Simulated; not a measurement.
# H_i (bond centre, by O) (0) in a 72-atom cell of SnO2 (P4_2/mnm)

One charge state (0) of a hydrogen interstitial in SnO2 (P4_2/mnm), run in a cell of 72 host atoms with 1 H put in.

Main program and level: unnamed code; plane-wave PAW DFT, r2SCAN; relaxation and single points of a defect supercell.

## Step 1: The structure

The cell holds 73 atoms: 24 Sn, 48 O and 1 H. Its edges and angles: a = 9.516 Å, b = 9.516 Å, c = 9.602 Å, α = 90.0°, β = 90.0°, γ = 90.0°. It derives from SnO2 (space group P4_2/mnm). Nearest the centre at fractional (0.326, 0.674, 0.500): H73 at 0.00 Å, O28 at 1.03 Å, Sn25 at 1.03 Å, O29 at 2.31 Å, O35 at 2.31 Å, O36 at 2.31 Å, O30 at 2.31 Å, Sn62 at 2.83 Å.

The host's dielectric constants go in as inputs: (4.60, 4.60, 4.91) for the electrons alone, (13.48, 13.48, 10.42) with the ions, from a response run on this crystal (DFPT, PBEsol) at that run's own cell.

The cell's shortest repeat is 9.5 Å.

Spin is on, and the cell's moment is fixed at 1 μB.

## Step 2: Relaxation, r2SCAN

Random displacements of about 0.05 Å break the site symmetry at the start, so that the relaxation can reach a distorted minimum if there is one. Forces are taken at one point at (¼, ¼, ¼). The electron count is odd, so at least one spin is unpaired; this run locks the moment at 1 μB.

q0_M1.relax/input.yaml

```yaml
crystal:
  lattice:
    - [9.51550307, 0.0, 0.0]
    - [0.0, 9.51550307, 0.0]
    - [0.0, 0.0, 9.60204439]
  atoms:
    - { symbol: Sn, position: [0.25, 0.25, 0.16666667] }
    - { symbol: Sn, position: [0.0, 0.0, 0.0] }
    - { symbol: O, position: [0.09702862, 0.40297138, 0.16666667] }
    - { symbol: O, position: [0.40297138, 0.09702862, 0.16666667] }
    - { symbol: O, position: [0.15297138, 0.15297138, 0.0] }
    - { symbol: O, position: [0.34702862, 0.34702862, 0.0] }
    - { symbol: Sn, position: [0.25, 0.25, 0.5] }
    - { symbol: Sn, position: [0.0, 0.0, 0.33333333] }
    - { symbol: O, position: [0.09702862, 0.40297138, 0.5] }
    - { symbol: O, position: [0.40297138, 0.09702862, 0.5] }
    - { symbol: O, position: [0.15297138, 0.15297138, 0.33333333] }
    - { symbol: O, position: [0.34702862, 0.34702862, 0.33333333] }
    - { symbol: Sn, position: [0.25, 0.25, 0.83333333] }
    - { symbol: Sn, position: [0.0, 0.0, 0.66666667] }
    - { symbol: O, position: [0.09702862, 0.40297138, 0.83333333] }
    - { symbol: O, position: [0.40297138, 0.09702862, 0.83333333] }
    - { symbol: O, position: [0.15297138, 0.15297138, 0.66666667] }
    - { symbol: O, position: [0.34702862, 0.34702862, 0.66666667] }
    - { symbol: Sn, position: [0.25, 0.75, 0.16666667] }
    - { symbol: Sn, position: [0.0, 0.5, 0.0] }
    - { symbol: O, position: [0.09702862, 0.90297138, 0.16666667] }
    - { symbol: O, position: [0.40297138, 0.59702862, 0.16666667] }
    - { symbol: O, position: [0.15297138, 0.65297138, 0.0] }
    - { symbol: O, position: [0.34702862, 0.84702862, 0.0] }
    - { symbol: Sn, position: [0.25, 0.75, 0.5] }
    - { symbol: Sn, position: [0.0, 0.5, 0.33333333] }
    - { symbol: O, position: [0.09702862, 0.90297138, 0.5] }
    - { symbol: O, position: [0.40297138, 0.59702862, 0.5] }
    - { symbol: O, position: [0.15297138, 0.65297138, 0.33333333] }
    - { symbol: O, position: [0.34702862, 0.84702862, 0.33333333] }
    - { symbol: Sn, position: [0.25, 0.75, 0.83333333] }
    - { symbol: Sn, position: [0.0, 0.5, 0.66666667] }
    - { symbol: O, position: [0.09702862, 0.90297138, 0.83333333] }
    - { symbol: O, position: [0.40297138, 0.59702862, 0.83333333] }
    - { symbol: O, position: [0.15297138, 0.65297138, 0.66666667] }
    - { symbol: O, position: [0.34702862, 0.84702862, 0.66666667] }
    - { symbol: Sn, position: [0.75, 0.25, 0.16666667] }
    - { symbol: Sn, position: [0.5, 0.0, 0.0] }
    - { symbol: O, position: [0.59702862, 0.40297138, 0.16666667] }
    - { symbol: O, position: [0.90297138, 0.09702862, 0.16666667] }
    - { symbol: O, position: [0.65297138, 0.15297138, 0.0] }
    - { symbol: O, position: [0.84702862, 0.34702862, 0.0] }
    - { symbol: Sn, position: [0.75, 0.25, 0.5] }
    - { symbol: Sn, position: [0.5, 0.0, 0.33333333] }
    - { symbol: O, position: [0.59702862, 0.40297138, 0.5] }
    - { symbol: O, position: [0.90297138, 0.09702862, 0.5] }
    - { symbol: O, position: [0.65297138, 0.15297138, 0.33333333] }
    - { symbol: O, position: [0.84702862, 0.34702862, 0.33333333] }
    - { symbol: Sn, position: [0.75, 0.25, 0.83333333] }
    - { symbol: Sn, position: [0.5, 0.0, 0.66666667] }
    - { symbol: O, position: [0.59702862, 0.40297138, 0.83333333] }
    - { symbol: O, position: [0.90297138, 0.09702862, 0.83333333] }
    - { symbol: O, position: [0.65297138, 0.15297138, 0.66666667] }
    - { symbol: O, position: [0.84702862, 0.34702862, 0.66666667] }
    - { symbol: Sn, position: [0.75, 0.75, 0.16666667] }
    - { symbol: Sn, position: [0.5, 0.5, 0.0] }
    - { symbol: O, position: [0.59702862, 0.90297138, 0.16666667] }
    - { symbol: O, position: [0.90297138, 0.59702862, 0.16666667] }
    - { symbol: O, position: [0.65297138, 0.65297138, 0.0] }
    - { symbol: O, position: [0.84702862, 0.84702862, 0.0] }
    - { symbol: Sn, position: [0.75, 0.75, 0.5] }
    - { symbol: Sn, position: [0.5, 0.5, 0.33333333] }
    - { symbol: O, position: [0.59702862, 0.90297138, 0.5] }
    - { symbol: O, position: [0.90297138, 0.59702862, 0.5] }
    - { symbol: O, position: [0.65297138, 0.65297138, 0.33333333] }
    - { symbol: O, position: [0.84702862, 0.84702862, 0.33333333] }
    - { symbol: Sn, position: [0.75, 0.75, 0.83333333] }
    - { symbol: Sn, position: [0.5, 0.5, 0.66666667] }
    - { symbol: O, position: [0.59702862, 0.90297138, 0.83333333] }
    - { symbol: O, position: [0.90297138, 0.59702862, 0.83333333] }
    - { symbol: O, position: [0.65297138, 0.65297138, 0.66666667] }
    - { symbol: O, position: [0.84702862, 0.84702862, 0.66666667] }
    - { symbol: H, position: [0.326493, 0.673507, 0.5] }
  host:
    repeats: [2, 2, 3]
    atoms:
      - { symbol: Sn, position: [0.5, 0.5, 0.5] }
      - { symbol: Sn, position: [0.0, 0.0, 0.0] }
      - { symbol: O, position: [0.19405723, 0.80594277, 0.5] }
      - { symbol: O, position: [0.80594277, 0.19405723, 0.5] }
      - { symbol: O, position: [0.30594277, 0.30594277, 0.0] }
      - { symbol: O, position: [0.69405723, 0.69405723, 0.0] }
basis:
  ecutwfc: 500
  xc_grid: 2
hamiltonian:
  xc: r2scan
  pseudopotentials: { kind: paw, paw: { folder: soft_1 } }
kpoints:
  mp_grid: { grid: [1, 1, 1], shift: [0.25, 0.25, 0.25] }
magnetization:
  spin_polarized: true
  initial_magnetization: 1
  spin_locking: { lock_magnetization: hard }
scf:
  occupations: { method: fixed }
  max_iter: 60
output:
  forces: true
  charged_corrections:
    epsilon: [4.6, 4.6, 4.91]
    static_epsilon: [13.48, 13.48, 10.42]
    defect_position: [0.326493, 0.673507, 0.5]
relax:
  f_tol: 0.02
  max_steps: 80
  random_displacement: { amplitude: 0.05, seed: 5343 }
checkpoint:
  write: "../q0_M1.relax.run"
  compress: false
  write_wavefunctions: true
  write_every: 100000
```

Launch:

```bash
$ dft run input.yaml --threads 8 --pin off --max-ram 15073MiB --backend cpu --events-out ev --progress --plain --runs-dir out
```

Numbers of over 12 decimals in the logs are rounded to 6 here.

What it wrote:

```text
[... repeated set-up lines and file paths are left out, and long positions are rounded to six places ...]
Warning: This run holds its total moment fixed (magnetization.spin_locking.lock_magnetization: hard) and mixes its density by anderson or broyden (scf.mixing.algorithm, typed or taken by auto). [...]
Engine: dft, aarch64-unknown-linux-gnu
Pseudopotentials: kind: paw
Pseudopotential: Sn, paw, valence charge 14, recommended cutoff 500 eV (meta_gga), soft_1/Sn.paw
Pseudopotential: O, paw, valence charge 6, recommended cutoff 500 eV (meta_gga), soft_1/O.paw
Pseudopotential: H, paw, valence charge 1, recommended cutoff 500 eV (meta_gga), soft_1/H.paw
Functional definition: r2SCAN
  parameter k0 = 0.174
  parameter k1 = 0.065
  parameter a1 = 4.9479
  exchange = r2scan_x(k0 = k0, k1 = k1, a1 = a1)
  correlation = r2scan_c
Crystal: 73 atoms, lattice volume = 869.415 Å³
Basis set: ecut = 500 eV, 22119 PW (Γ), exchange–correlation on 144×144×144 points (8 copies of the dense FFT grid, shifted against one another)
Bands: 386, of which v1, the nominal top of the filled ones, is band 313 counted from 1 (312 counted from 0)
Symmetry: 1 space group operations
k-points: 1
Non-local potential: Sn, projectors of the file, l = 0: 2, l = 1: 2, l = 2: 2, l = 3: 1
Non-local potential: O, projectors of the file, l = 0: 2, l = 1: 2, l = 2: 1
Non-local potential: H, projectors of the file, l = 0: 2, l = 1: 1
PAW form: soft (Blöchl's): semilocal exchange-correlation on the pseudo side does not see the compensation charge
PAW frozen core: Sn, regenerated for the run's functional (the file was generated under x = pbe(κ = 0.804, μ = 0.219515), c = pbe(β = 0.066725))
PAW frozen core: O, regenerated for the run's functional (the file was generated under x = pbe(κ = 0.804, μ = 0.219515), c = pbe(β = 0.066725))
PAW one-centre angular grid: Sn, 590 points (default); XC on 160 Gauss nodes
PAW one-centre angular grid: O, 302 points (default); XC on 160 Gauss nodes
PAW one-centre angular grid: H, 302 points (default); XC on 160 Gauss nodes
Initial density: superposition of atomic densities (chi_scale 0.1, normalization cell, long waves kept (reshape's long-wave potential 0.06 eV rms))
Starting moments: Σ|m| = 1 μB on 73 of 73 sites
Initial wavefunctions: pseudopotential atomic-orbital guess
Functional: x = r2scan, c = r2scan; τ floored in thin density (d = 2e-4 eV/Å³)
SCF iter   1: F=—  HF=-172233.924250 eV  |F-HF|=—  |Δ(HF+E_count)|=         —  Δρ=4.27e-2 (↑4.18e-2 ↓4.27e-2)  dr2=4.96e1  dr2_τ=1.60e0  dr2_m=1.77e-2  M=1.000 μB ∫|m|=1.012 μB  β_m=1.20  ethr=3.10e-3  ⟨swp⟩=5.0  Hψ=2934  notcnv=0  defer=138
preconditioner: auto → Resta (q_TF=auto, 2.582 Å⁻¹)  ε∞=3.2  [insulator: Δε(μ)=1.107 eV  Ē_g=21.242 eV  n_scr=250 (ndim 8)  ℏωp=31.5 eV  f_vac=0.000  ε∞_Penn≈3.2]
spin=Collinear: Resta preconditioning applied to the charge; magnetization (m = ρ↑ − ρ↓) channel mixes plain (no charge-response kernel on spin).
SCF iter   2: F=—  HF=-172229.935998 eV  |F-HF|=—  |Δ(HF+E_count)|=    3.99e0  Δρ=2.74e-2 (↑2.74e-2 ↓2.73e-2)  dr2=1.86e1  dr2_τ=1.34e-1  dr2_m=9.02e-4  M=1.000 μB ∫|m|=1.067 μB  β_m=1.20  ethr=3.10e-3  ⟨swp⟩=3.0  Hψ=1468  notcnv=0  defer=139  κ⁻¹=1.0e0(r=1)
SCF iter   3: F=—  HF=-172230.181048 eV  |F-HF|=—  |Δ(HF+E_count)|=   2.45e-1  Δρ=1.38e-2 (↑1.36e-2 ↓1.38e-2)  dr2=3.35e0  dr2_τ=4.56e-2  dr2_m=9.15e-4  M=1.000 μB ∫|m|=1.092 μB  β_m=1.20  ethr=2.98e-3  ⟨swp⟩=2.0  Hψ=931  notcnv=0  defer=139  κ⁻¹=8.6e-2(r=2)
SCF iter   4: F=—  HF=-172230.500603 eV  |F-HF|=—  |Δ(HF+E_count)|=   3.20e-1  Δρ=6.57e-3 (↑6.57e-3 ↓6.52e-3)  dr2=6.20e-1  dr2_τ=1.68e-2  dr2_m=1.41e-4  M=1.000 μB ∫|m|=1.088 μB  β_m=1.20  ethr=5.36e-4  ⟨swp⟩=2.5  Hψ=1264  notcnv=0  defer=143  κ⁻¹=1.3e-2(r=3)
SCF iter   5: F=—  HF=-172230.590331 eV  |F-HF|=—  |Δ(HF+E_count)|=   8.97e-2  Δρ=1.33e-3 (↑1.30e-3 ↓1.33e-3)  dr2=3.81e-2  dr2_τ=8.08e-4  dr2_m=5.38e-4  M=1.000 μB ∫|m|=1.085 μB  β_m=1.20  ethr=9.92e-5  ⟨swp⟩=2.5  Hψ=1195  notcnv=0  defer=143  κ⁻¹=9.2e-4(r=4)
SCF iter   6: F=—  HF=-172230.607514 eV  |F-HF|=—  |Δ(HF+E_count)|=   1.72e-2  Δρ=8.22e-4 (↑7.68e-4 ↓8.22e-4)  dr2=1.04e-2  dr2_τ=2.93e-4  dr2_m=4.23e-5  M=1.000 μB ∫|m|=1.087 μB  β_m=1.20  ethr=6.09e-6  ⟨swp⟩=2.5  Hψ=1264  notcnv=0  defer=143  κ⁻¹=1.4e-4(r=5)
SCF iter   7: F=—  HF=-172230.613334 eV  |F-HF|=—  |Δ(HF+E_count)|=   5.82e-3  Δρ=3.22e-4 (↑3.22e-4 ↓2.87e-4)  dr2=1.61e-3  dr2_τ=4.57e-5  dr2_m=4.30e-5  M=1.000 μB ∫|m|=1.086 μB  β_m=1.20  ethr=1.67e-6  ⟨swp⟩=2.5  Hψ=1365  notcnv=0  defer=143  κ⁻¹=5.9e-5(r=6)
SCF iter   8: F=—  HF=-172230.615007 eV  |F-HF|=—  |Δ(HF+E_count)|=   1.67e-3  Δρ=1.33e-4 (↑1.33e-4 ↓1.31e-4)  dr2=3.39e-4  dr2_τ=7.17e-6  dr2_m=2.14e-6  M=1.000 μB ∫|m|=1.086 μB  β_m=1.20  ethr=2.58e-7  ⟨swp⟩=2.0  Hψ=1259  notcnv=0  defer=139  κ⁻¹=8.6e-6(r=7)
SCF iter   9: F=—  HF=-172230.615038 eV  |F-HF|=—  |Δ(HF+E_count)|=   3.12e-5  Δρ=5.23e-5 (↑5.23e-5 ↓5.07e-5)  dr2=6.90e-5  dr2_τ=8.73e-7  dr2_m=7.50e-7  M=1.000 μB ∫|m|=1.086 μB  β_m=1.20  ethr=5.42e-8  ⟨swp⟩=2.5  Hψ=1260  notcnv=0  defer=139  κ⁻¹=2.2e-6(r=8)
SCF iter  10: F=—  HF=-172230.615064 eV  |F-HF|=—  |Δ(HF+E_count)|=   2.62e-5  Δρ=2.40e-5 (↑2.40e-5 ↓2.28e-5)  dr2=1.08e-5  dr2_τ=3.28e-7  dr2_m=1.62e-7  M=1.000 μB ∫|m|=1.086 μB  β_m=1.20  ethr=1.10e-8  ⟨swp⟩=2.0  Hψ=1247  notcnv=0  defer=139  κ⁻¹=9.7e-7(r=8)
SCF iter  11: F=-172230.615067 eV  HF=-172230.615068 eV  |F-HF|=4.77e-7  |Δ(HF+E_count)|=   3.15e-6  Δρ=1.03e-5 (↑1.02e-5 ↓1.03e-5)  dr2=1.46e-6  dr2_τ=6.41e-8  dr2_m=1.78e-8  M=1.000 μB ∫|m|=1.086 μB  ethr=1.60e-9  ⟨swp⟩=4.0  Hψ=2509  notcnv=0
SCF 1 converged in 11 iterations: F = -172230.615067 eV  dr2 = 1.46e-6
  greatest PAW one-centre occupation: 0.996 electrons in one spin orbital (limit 2), on the Sn atom at site 54 (counted from 0), in its partial waves of l = 2
relax step   1: F+E_penalty+E_count = -172230.61506712 eV  Δ(F+E_penalty+E_count) = +0.000e0 eV  max|allowed force component| = 3.474e1 eV/Å  Δτ_max = 0.0000 Å  (11 SCF iters, dr2 threshold 1.00e-5 eV, accepted)
[... the SCF cycles and remarks between the steps are left out from here to the last step ...]
relax step   2: F+E_penalty+E_count = -172240.88781868 eV  Δ(F+E_penalty+E_count) = -1.027e1 eV  max|allowed force component| = 9.876e0 eV/Å  Δτ_max = 0.1958 Å  (8 SCF iters, dr2 threshold 1.00e-4 eV, accepted)
relax step   3: F+E_penalty+E_count = -172243.29327110 eV  Δ(F+E_penalty+E_count) = -2.405e0 eV  max|allowed force component| = 2.867e0 eV/Å  Δτ_max = 0.1393 Å  (8 SCF iters, dr2 threshold 1.00e-4 eV, accepted)
[...]
relax step   8: F+E_penalty+E_count = -172245.24015345 eV  Δ(F+E_penalty+E_count) = -4.459e-1 eV  max|allowed force component| = 3.305e0 eV/Å  Δτ_max = 0.1953 Å  (6 SCF iters, dr2 threshold 1.00e-4 eV, accepted)
relax step   9: F+E_penalty+E_count = -172245.68299901 eV  Δ(F+E_penalty+E_count) = -4.428e-1 eV  max|allowed force component| = 1.824e0 eV/Å  Δτ_max = 0.2000 Å  (7 SCF iters, dr2 threshold 1.00e-4 eV, accepted)
relax step  10: F+E_penalty+E_count = -172245.82097507 eV  Δ(F+E_penalty+E_count) = -1.380e-1 eV  max|allowed force component| = 6.954e-1 eV/Å  Δτ_max = 0.1880 Å  (7 SCF iters, dr2 threshold 1.00e-4 eV, accepted)
relax step  11: F+E_penalty+E_count = -172245.86227387 eV  Δ(F+E_penalty+E_count) = -4.130e-2 eV  max|allowed force component| = 9.178e-2 eV/Å  Δτ_max = 0.0738 Å  (6 SCF iters, dr2 threshold 7.03e-5 eV, accepted)
relax step  12: F+E_penalty+E_count = -172245.86313271 eV  Δ(F+E_penalty+E_count) = -8.588e-4 eV  max|allowed force component| = 2.675e-2 eV/Å  Δτ_max = 0.0145 Å  (7 SCF iters, dr2 threshold 5.26e-7 eV, accepted)
SCF iter   1: F=—  HF=-172245.862079 eV  |F-HF|=—  |Δ(HF+E_count)|=         —  Δρ=1.16e-4 (↑1.13e-4 ↓1.16e-4)  dr2=2.54e-4  dr2_τ=3.67e-4  dr2_m=1.26e-7  M=1.000 μB ∫|m|=1.073 μB  β_m=1.20  ethr=3.46e-7  ⟨swp⟩=5.0  Hψ=1723  notcnv=0  defer=143
SCF iter   2: F=—  HF=-172245.862271 eV  |F-HF|=—  |Δ(HF+E_count)|=   1.92e-4  Δρ=7.82e-5 (↑7.82e-5 ↓7.82e-5)  dr2=1.06e-4  dr2_τ=1.62e-6  dr2_m=4.13e-9  M=1.000 μB ∫|m|=1.073 μB  β_m=1.20  ethr=4.06e-8  ⟨swp⟩=2.0  Hψ=1461  notcnv=0  defer=139  κ⁻¹=1.0e0(r=1)
SCF iter   3: F=—  HF=-172245.862272 eV  |F-HF|=—  |Δ(HF+E_count)|=   7.51e-7  Δρ=4.39e-5 (↑4.38e-5 ↓4.39e-5)  dr2=3.38e-5  dr2_τ=6.30e-7  dr2_m=1.73e-9  M=1.000 μB ∫|m|=1.073 μB  β_m=1.20  ethr=1.70e-8  ⟨swp⟩=2.5  Hψ=1258  notcnv=0  defer=139  κ⁻¹=5.2e-2(r=2)
SCF iter   4: F=—  HF=-172245.863364 eV  |F-HF|=—  |Δ(HF+E_count)|=   1.09e-3  Δρ=1.27e-5 (↑1.27e-5 ↓1.27e-5)  dr2=4.62e-6  dr2_τ=5.00e-8  dr2_m=3.68e-10  M=1.000 μB ∫|m|=1.073 μB  β_m=1.20  ethr=5.41e-9  ⟨swp⟩=2.0  Hψ=1258  notcnv=0  defer=139  κ⁻¹=1.5e-3(r=3)
SCF iter   5: F=—  HF=-172245.863365 eV  |F-HF|=—  |Δ(HF+E_count)|=   1.31e-6  Δρ=5.84e-6 (↑5.84e-6 ↓5.74e-6)  dr2=1.04e-6  dr2_τ=9.89e-9  dr2_m=7.93e-10  M=1.000 μB ∫|m|=1.073 μB  β_m=1.20  ethr=7.40e-10  ⟨swp⟩=2.0  Hψ=1258  notcnv=0  defer=139  κ⁻¹=5.6e-4(r=4)
SCF iter   6: F=-172245.863365 eV  HF=-172245.863365 eV  |F-HF|=4.03e-8  |Δ(HF+E_count)|=   6.48e-8  Δρ=1.86e-6 (↑1.82e-6 ↓1.86e-6)  dr2=8.44e-8  dr2_τ=1.57e-9  dr2_m=3.54e-10  M=1.000 μB ∫|m|=1.073 μB  ethr=1.60e-11  ⟨swp⟩=3.0  Hψ=2571  notcnv=0
SCF 13 converged in 6 iterations: F = -172245.863365 eV  dr2 = 8.44e-8
relax step  13: F+E_penalty+E_count = -172245.86336513 eV  Δ(F+E_penalty+E_count) = -2.324e-4 eV  max|allowed force component| = 8.822e-3 eV/Å  Δτ_max = 0.0056 Å  (6 SCF iters, accepted)
NSCF: frozen V_eff on 1 k-points
the band table was solved once a step of the walk had ended and its energy, with any forces and stress, was formed, with the checks that follow a solve (3328 applications of the Hamiltonian). They found nothing against the state; [...]
iter 1 solved again at ethr=1.35e-11 eV; its pass at ethr=3.10e-3 eV (dr2=8.43e-8 eV) is discarded
SCF iter   1: F=—  HF=-172245.863365 eV  |F-HF|=—  |Δ(HF+E_count)|=         —  Δρ=1.86e-6 (↑1.82e-6 ↓1.86e-6)  dr2=8.45e-8  dr2_τ=1.57e-9  dr2_m=3.57e-10  M=1.000 μB ∫|m|=1.073 μB  β_m=1.20  ethr=1.35e-11  ⟨swp⟩=1.0  Hψ=2142  notcnv=0
SCF iter   2: F=-172245.863365 eV  HF=-172245.863365 eV  |F-HF|=3.12e-8  |Δ(HF+E_count)|=   2.31e-8  Δρ=1.29e-6 (↑1.29e-6 ↓1.28e-6)  dr2=4.33e-8  dr2_τ=6.95e-10  dr2_m=9.67e-12  M=1.000 μB ∫|m|=1.073 μB  ethr=1.35e-11  ⟨swp⟩=3.0  Hψ=1457  notcnv=0
SCF 14 converged in 2 iterations: F = -172245.863365 eV  dr2 = 4.33e-8
NSCF: frozen V_eff on 1 k-points
the band table was solved once a step of the walk had ended and its energy, with any forces and stress, was formed, with the checks that follow a solve (2447 applications of the Hamiltonian). They found nothing against the state; [...]
SCF converged after 2 iterations
Stability not checked: this state was not tested for a lower state beside it, because the mixer in use, unlike msr1, does not test its closes by its own steps (another_mixer; see scf.mixing.algorithm and scf.lower_state_search)
Magnetization: 1.0000 μB (313.0000 up, 312.0000 down)
Absolute magnetization: 1.0552 μB (∫|ρ↑−ρ↓|, with the PAW one-centre terms)
Spin contamination: 0.0002 ħ² per cell (⟨S²⟩ above its minimum at these occupations)
Per-site moments (μB) at R_I (Å): [(0.0080877, 0.848600), (0.00654066, 0.848371), (0.00681782, 0.848600), [... 70 left out ...]
Free energy (F): -172245.863365 eV
Harris-Foulkes:  -172245.863365 eV  (|F-HF|=3.12e-8)
Internal energy: -172245.863365 eV  (E = F + TS)
E sigma→0 (E₀):  -172245.863365 eV
Fermi energy:    11.769891 (↑ 11.769891, ↓ 8.797281) eV
--- Per-component energies (eV) ---
  E_band       = -1908.234988
  E_kinetic    = 12280.634575
  E_local      = -38219.881861  (includes V_loc(G=0)·N_el)
  E_nonlocal   = 5976.722866
  E_hartree    = 17448.382725
  E_xc         = -6169.339503
  E_vxc        = -6931.551746  (∫ρ·V_xc dr)
  E_paw        = -113519.841171  (= ΣΔE_a)
  E_vpaw       = -10345.596958  (= ΣTr[D̂ρ^β])
  E_aug_tail   = 0.014816  (compensation charges beyond the density's cutoff)
  E_vtau       = 434.659784  (kinetic-family band-sum trace: ∫τ·v_τ [+ j·A + Jᵃ·Aᵃ] dr)
  E_ewald      = -50058.670348
  E_core_change = 16.114535  (= ΣΔE_core)
  E_smearing   = -0.000000  (= −TS)
  E_closure    = -0.000000  (closes the sum)
  Σ components = -172245.863365   (vs F -172245.863365, Δ=0.00e0)
--- Forces (eV/Å), atoms counted from 1 ---
  atom   1  Sn     0.00016173    -0.00005587     0.00227374
  atom   2  Sn    -0.00339588     0.00598502    -0.00005219
  [... 22 atoms left out ...]
  atom  25  Sn    -0.00276516     0.00205965    -0.00255396
  [... 1 atom left out ...]
  atom  27  O      0.00294677    -0.00357950     0.00136084
  atom  28  O      0.00273852     0.00700435    -0.00529159
  atom  29  O      0.00254849     0.00136843    -0.00166518
  atom  30  O     -0.00121236    -0.00046858    -0.00160109
  [... 4 atoms left out ...]
  atom  35  O      0.00153739     0.00195578    -0.00062215
  atom  36  O     -0.00071651    -0.00060442     0.00376583
  [... 25 atoms left out ...]
  atom  62  Sn     0.00483876    -0.00480298    -0.00273037
  [... 5 atoms left out ...]
  atom  68  Sn     0.00440383    -0.00656212    -0.00217833
  [... 4 atoms left out ...]
  atom  73  H     -0.00732494    -0.00883949     0.00731184
  max |Σ_I F_I| component: 1.72e-3 eV/Å
--- Band table (eV) ---
  k-point 0 ↑: bands = ["-13.0314", "-12.7182", "-12.5999", "-12.5759", [... 378 left out ...] "20.9180", "20.9402", "20.9830", "21.0221"]
  k-point 0 ↓: bands = ["-13.0182", "-12.7062", "-12.5887", "-12.5633", [... 378 left out ...] "20.9582", "20.9802", "21.0237", "21.0620"]
--- Relaxed structure (13 steps of the walk, 13 accepted, 0 SCFs on fresh bases) ---
  F+E_penalty+E_count = -172245.86336513 eV   max|allowed force component| = 8.822e-3 eV/Å
  atoms:
    - { symbol: Sn, position: [0.250298, 0.251892, 0.166925] }
    - { symbol: Sn, position: [0.002568, -0.000696, 0.000499] }
    [... 22 atoms left out ...]
    - { symbol: Sn, position: [0.242872, 0.766777, 0.500534] }
    [... 1 atom left out ...]
    - { symbol: O, position: [0.093716, 0.912922, 0.500496] }
    - { symbol: O, position: [0.381014, 0.583918, 0.500467] }
    - { symbol: O, position: [0.152268, 0.658680, 0.336113] }
    - { symbol: O, position: [0.350944, 0.847018, 0.335381] }
    [... 4 atoms left out ...]
    - { symbol: O, position: [0.152271, 0.658705, 0.664675] }
    - { symbol: O, position: [0.350940, 0.847022, 0.665893] }
    [... 25 atoms left out ...]
    - { symbol: Sn, position: [0.506771, 0.494932, 0.327910] }
    [... 5 atoms left out ...]
    - { symbol: Sn, position: [0.506659, 0.494934, 0.673054] }
    [... 4 atoms left out ...]
    - { symbol: H, position: [0.300406, 0.518992, 0.500007] }
```

Elapsed: 12 min, on 8 threads of Arm Neoverse N1, shared host; peak memory 5 GiB.

(Continued in part 2 of 2.)

[Logs are printed without paths, hosts, clocks, repeated set-up lines and the standing remarks that a program may print on its own settings, such as how far it seeks lower states.]

[Hosts, paths, dates, database ids (printed as entryN), source tags and the programs' standing remarks are cut or masked in the printed files.]

[A defect's name tells the site on which it was built; relaxed atoms can leave that site.]

[For some hosts the program warned that the k-mesh of the response run may be too coarse for force constants and the static dielectric constant; such warnings are not shown here.]
